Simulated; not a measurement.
# Angle-resolved view of monolayer HfNCl, part 2 of 2

Wanted: the bands by layer, the work function or ionisation potential, and valence spectra of monolayer HfNCl. Spin–orbit coupling is left out of the bands unless a step names it.

DFT, PBEsol, plane-wave PAW, default files, scalar-relativistic.

So far: The starting structure; Bands by layer.

**2. Bands by layer (continued)**

The intensity has structure finer than the step of the table below, so its rows give means over 1 eV, whole bins alone (the curve runs from -16.9 to 1.41 eV). Peaks (eV: height): Cl K-beta -3.3: 100.0; Cl K-beta, E along x -2.7: 105; Cl K-beta, E along y -2.7: 105; Cl K-beta, E along z -3.7: 105, -1.9: 100; Cl L2,3 -14.4: 99.8.

Shapes are the site's partial DOS without matrix elements, which overweights lines from ligand s bands. Table of intensity by emission energy less the core level's binding energy, zero at the valence-band maximum; means over each step; 7 of 10 lines; values in % of the unpolarised maximum:

| emission energy less the core level's binding energy (eV) | Cl K-beta | Cl K-beta, E along x | Cl K-beta, E along y | Cl K-beta, E along z | Cl L2,3 | Hf L-beta5 | N K |
| --- | --- | --- | --- | --- | --- | --- | --- |
| -16 | 0.276 | 0.261 | 0.261 | 0.307 | 0.737 | 15.7 | 0.0520 |
| -15 | 0.518 | 0.426 | 0.426 | 0.702 | 32.5 | 21.5 | 0.340 |
| -14 | 0.599 | 0.483 | 0.483 | 0.831 | 47.3 | 27.8 | 0.422 |
| -13 | 0.567 | 0.529 | 0.529 | 0.643 | 3.93 | 32.1 | 0.764 |
| -12 | 0.612 | 0.612 | 0.612 | 0.613 | 0.461 | 32.1 | 0.272 |
| -11 | 0.827 | 0.818 | 0.818 | 0.847 | 0.295 | 29.0 | 2.22 |
| -10 | 0.962 | 0.943 | 0.943 | 0.999 | 0.164 | 26.8 | 0.852 |
| -9 | 1.18 | 1.17 | 1.17 | 1.20 | 0.0460 | 27.4 | 0.222 |
| -8 | 1.75 | 1.73 | 1.73 | 1.77 | 0.0333 | 31.9 | 0.308 |
| -7 | 2.98 | 2.96 | 2.96 | 3.00 | 0.0279 | 41.6 | 0.542 |
| -6 | 7.42 | 7.65 | 7.65 | 6.98 | 0.0500 | 57.5 | 3.53 |
| -5 | 26.9 | 25.5 | 25.5 | 29.7 | 0.688 | 78.1 | 30.0 |
| -4 | 81.0 | 76.8 | 76.8 | 89.4 | 1.27 | 95.1 | 77.7 |
| -3 | 97.7 | 103 | 103 | 87.3 | 0.845 | 98.7 | 64.1 |
| -2 | 94.4 | 95.5 | 95.5 | 92.1 | 0.218 | 88.9 | 75.5 |
| -1 | 48.9 | 49.0 | 49.0 | 48.7 | 0.0546 | 72.0 | 87.0 |
| 0 | 15.2 | 15.1 | 15.1 | 15.5 | 0.0996 | 53.5 | 48.7 |

Window up to 5.7 eV. Shell moments, by row:

| element | shell | occupied states an atom | centre of occupied part (eV) | rms width of occupied part (eV) | centre up to the window's top (eV) | rms width up to the window's top (eV) |
| --- | --- | --- | --- | --- | --- | --- |
| Cl | 3s | 1.865 | -13.99 | 2.034 | -13.53 | 3.533 |
| Cl | 3p | 5.355 | -2.788 | 1.241 | -2.404 | 2.068 |
| Hf | 6s | 0.4995 | -8.875 | 5.146 | -5.48 | 7.401 |
| Hf | 6p* | 0.2477 | -5.571 | 4.784 | 0.2878 | 6.126 |
| Hf | 5d | 2.509 | -4.941 | 4.071 | 0.6846 | 5.355 |
| Hf | 4f | 13.99 | -10.69 | 0.4592 | -10.69 | 0.493 |
| N | 2s | 1.415 | -12.19 | 2.063 | -11.44 | 4.056 |
| N | 2p | 4.108 | -2.452 | 1.78 | -1.874 | 2.561 |

The spectra weight each projected shell by its atomic cross section (Dirac–Hartree–Slater) and angular factor, for unpolarised light with the analyser at 54.7° from the beam. Broadening, on top of any smearing of the DOS itself: a Gaussian of 0.45 eV and a Lorentzian of 0.05 eV plus 0 times the binding energy (full widths), Fermi edge at 20 K. Each atom is damped by exp[−depth/(λ cos θ)], θ = 75° from the normal, λ from the universal curve. Curves are cut 10 eV under the photon energy, above any shell that the free atom's threshold puts out of reach, or at the lower edge of the window: 9.6 eV at 21.2 eV, 16.9 eV at 100 eV, 16.9 eV at 1486.7 eV and 16.9 eV at 8047.8 eV. A star in tables and legends marks shells that hold the states left over by the projection (0.3 % of the filled ones), a stand-in for orbitals that the files don't project on. Dipole terms alone, which is rough above 3 keV; no background, satellites or final-state effects.

Share of each shell in the spectrum's area (%), by photon energy:

| shell | 21.2 eV | 100 eV | 1486.7 eV | 8047.8 eV |
| --- | --- | --- | --- | --- |
| Cl 3s | 0.0 | 8.0 | 2.4 | 15.1 |
| Cl 3p | 52.3 | 25.8 | 2.1 | 2.9 |
| Hf 6s | 0.0 | 0.0 | 0.1 | 2.0 |
| Hf 5d | 20.6 | 1.2 | 2.3 | 12.1 |
| Hf 4f | 0.0 | 56.5 | 92.3 | 65.3 |
| N 2s | 0.0 | 2.7 | 0.7 | 2.2 |
| N 2p | 27.0 | 5.7 | 0.1 | 0.1 |

Regions along c: top from 12.2 to 17.7 Å, middle from 9.1 to 12.1 Å. The top region's edge passes close to a layer, so the weights are only a guide.

States with weight above 0.08 nearest the zero at K of the zone, within the window kept, -5.5 to 6.3 eV (levels that the program groups as degenerate share a row):

| E (eV) | weight, total | weight, top | weight, middle |
| --- | --- | --- | --- |
| -4.53 | 2.00 | 0.63 | 0.72 |
| -3.79 | 1.00 | 0.06 | 0.87 |
| -3.63 | 2.00 | 0.90 | 0.19 |
| -3.08 | 1.00 | 0.45 | 0.11 |
| -3.04 | 1.00 | 0.43 | 0.13 |
| -2.19 | 2.00 | 0.39 | 1.20 |
| -1.29 | 2.00 | 0.35 | 1.28 |
| -0.09 | 1.00 | 0.04 | 0.91 |
| 2.34 | 1.00 | 0.11 | 0.77 |
| 3.60 | 1.00 | 0.15 | 0.68 |

States with weight above 0.08 nearest the zero at Γ of the zone, within the window kept, -5.5 to 6.3 eV (levels that the program groups as degenerate share a row):

| E (eV) | weight, total | weight, top | weight, middle |
| --- | --- | --- | --- |
| -4.05 | 1.00 | 0.26 | 0.48 |
| -3.98 | 2.00 | 0.24 | 1.49 |
| -3.48 | 1.00 | 0.41 | 0.18 |
| -3.36 | 2.00 | 0.29 | 1.40 |
| -2.23 | 1.00 | 0.32 | 0.36 |
| -1.31 | 2.00 | 0.80 | 0.40 |
| -1.24 | 2.00 | 0.85 | 0.30 |
| 0.00 | 1.00 | 0.18 | 0.62 |
| 3.46 | 2.00 | 0.45 | 1.08 |
| 3.88 | 1.00 | 0.19 | 0.62 |

States with weight above 0.08 nearest the zero at M of the zone, within the window kept, -5.5 to 6.3 eV (levels that the program groups as degenerate share a row):

| E (eV) | weight, total | weight, top | weight, middle |
| --- | --- | --- | --- |
| -3.63 | 1.00 | 0.33 | 0.34 |
| -3.03 | 1.00 | 0.15 | 0.70 |
| -2.66 | 1.00 | 0.40 | 0.20 |
| -2.64 | 1.00 | 0.17 | 0.65 |
| -2.37 | 1.00 | 0.48 | 0.03 |
| -2.18 | 1.00 | 0.38 | 0.23 |
| -1.29 | 1.00 | 0.18 | 0.63 |
| -0.61 | 1.00 | 0.04 | 0.92 |
| -0.51 | 1.00 | 0.15 | 0.70 |
| 3.54 | 1.00 | 0.12 | 0.76 |

The largest force component on a free atom is 0.066 eV/Å, so the geometry isn't quite at rest for these settings.

**3. Outcome**

```
ionisation potential                                                          : 6.68 eV
electron affinity (Kohn–Sham)                                                 : 4.34 eV
Hf 5d centre of the filled part above −10 eV, from the plotted curve, layer 3 : -3.04 eV
```

**Reading.** The valence top of monolayer HfNCl lies 6.68 eV below the vacuum and the lowest empty level 4.34 eV. The gap on the path is indirect, from a point between K and Γ to K. At 21.2 eV the valence spectrum has its highest listed peaks within 9.15 eV at 0.5 eV (N 2p), 1.6 eV (Cl 3p), 3.2 eV (Cl 3p) and 3.8 eV (Cl 3p). At 1486.7 eV the valence spectrum has its highest listed peak within 13 eV at 10.7 eV (Hf 4f). The shell named is the one with most of the intensity, cross sections included, not always the one with most states there. In the main run, from 1486.7 eV towards hard X-rays the Cl 3s share grows by 13 points, as its cross section falls more slowly with photon energy than those of the shells it gains on. The structure comes from a computed Materials Project entry, not from a measurement. The in-plane lattice is the parent's, not this functional's own, and band edges are sensitive to such strain. Semilocal functionals put filled localised shells such as Hf 4f too near the top of the filled states. Spin–orbit coupling is left out, which matters for the heavy atoms here. The affinity uses the Kohn–Sham gap, which is too small, so the true affinity is lower and the true ionisation potential usually higher.

Run time: 13 s on 4 threads of Arm Neoverse V1, shared host (SCF, states at listed k-points, fields at the nuclei and DOS, PBEsol, HfNCl, 6 atoms, k-mesh 12×12×1, cutoff 420 eV).

[Logs are printed without paths, hosts, clocks, repeated set-up lines and the standing remarks that a program may print on its own settings, such as how far it seeks lower states.]

[Hosts, paths, dates, database ids (printed as entryN), source tags and the programs' standing remarks are cut or masked in the printed files.]

[Maps of the electrostatic potential energy from the program leave out the sawtooth potential of an applied field or a dipole correction, so their vacuum need not be flat; work functions include it.]
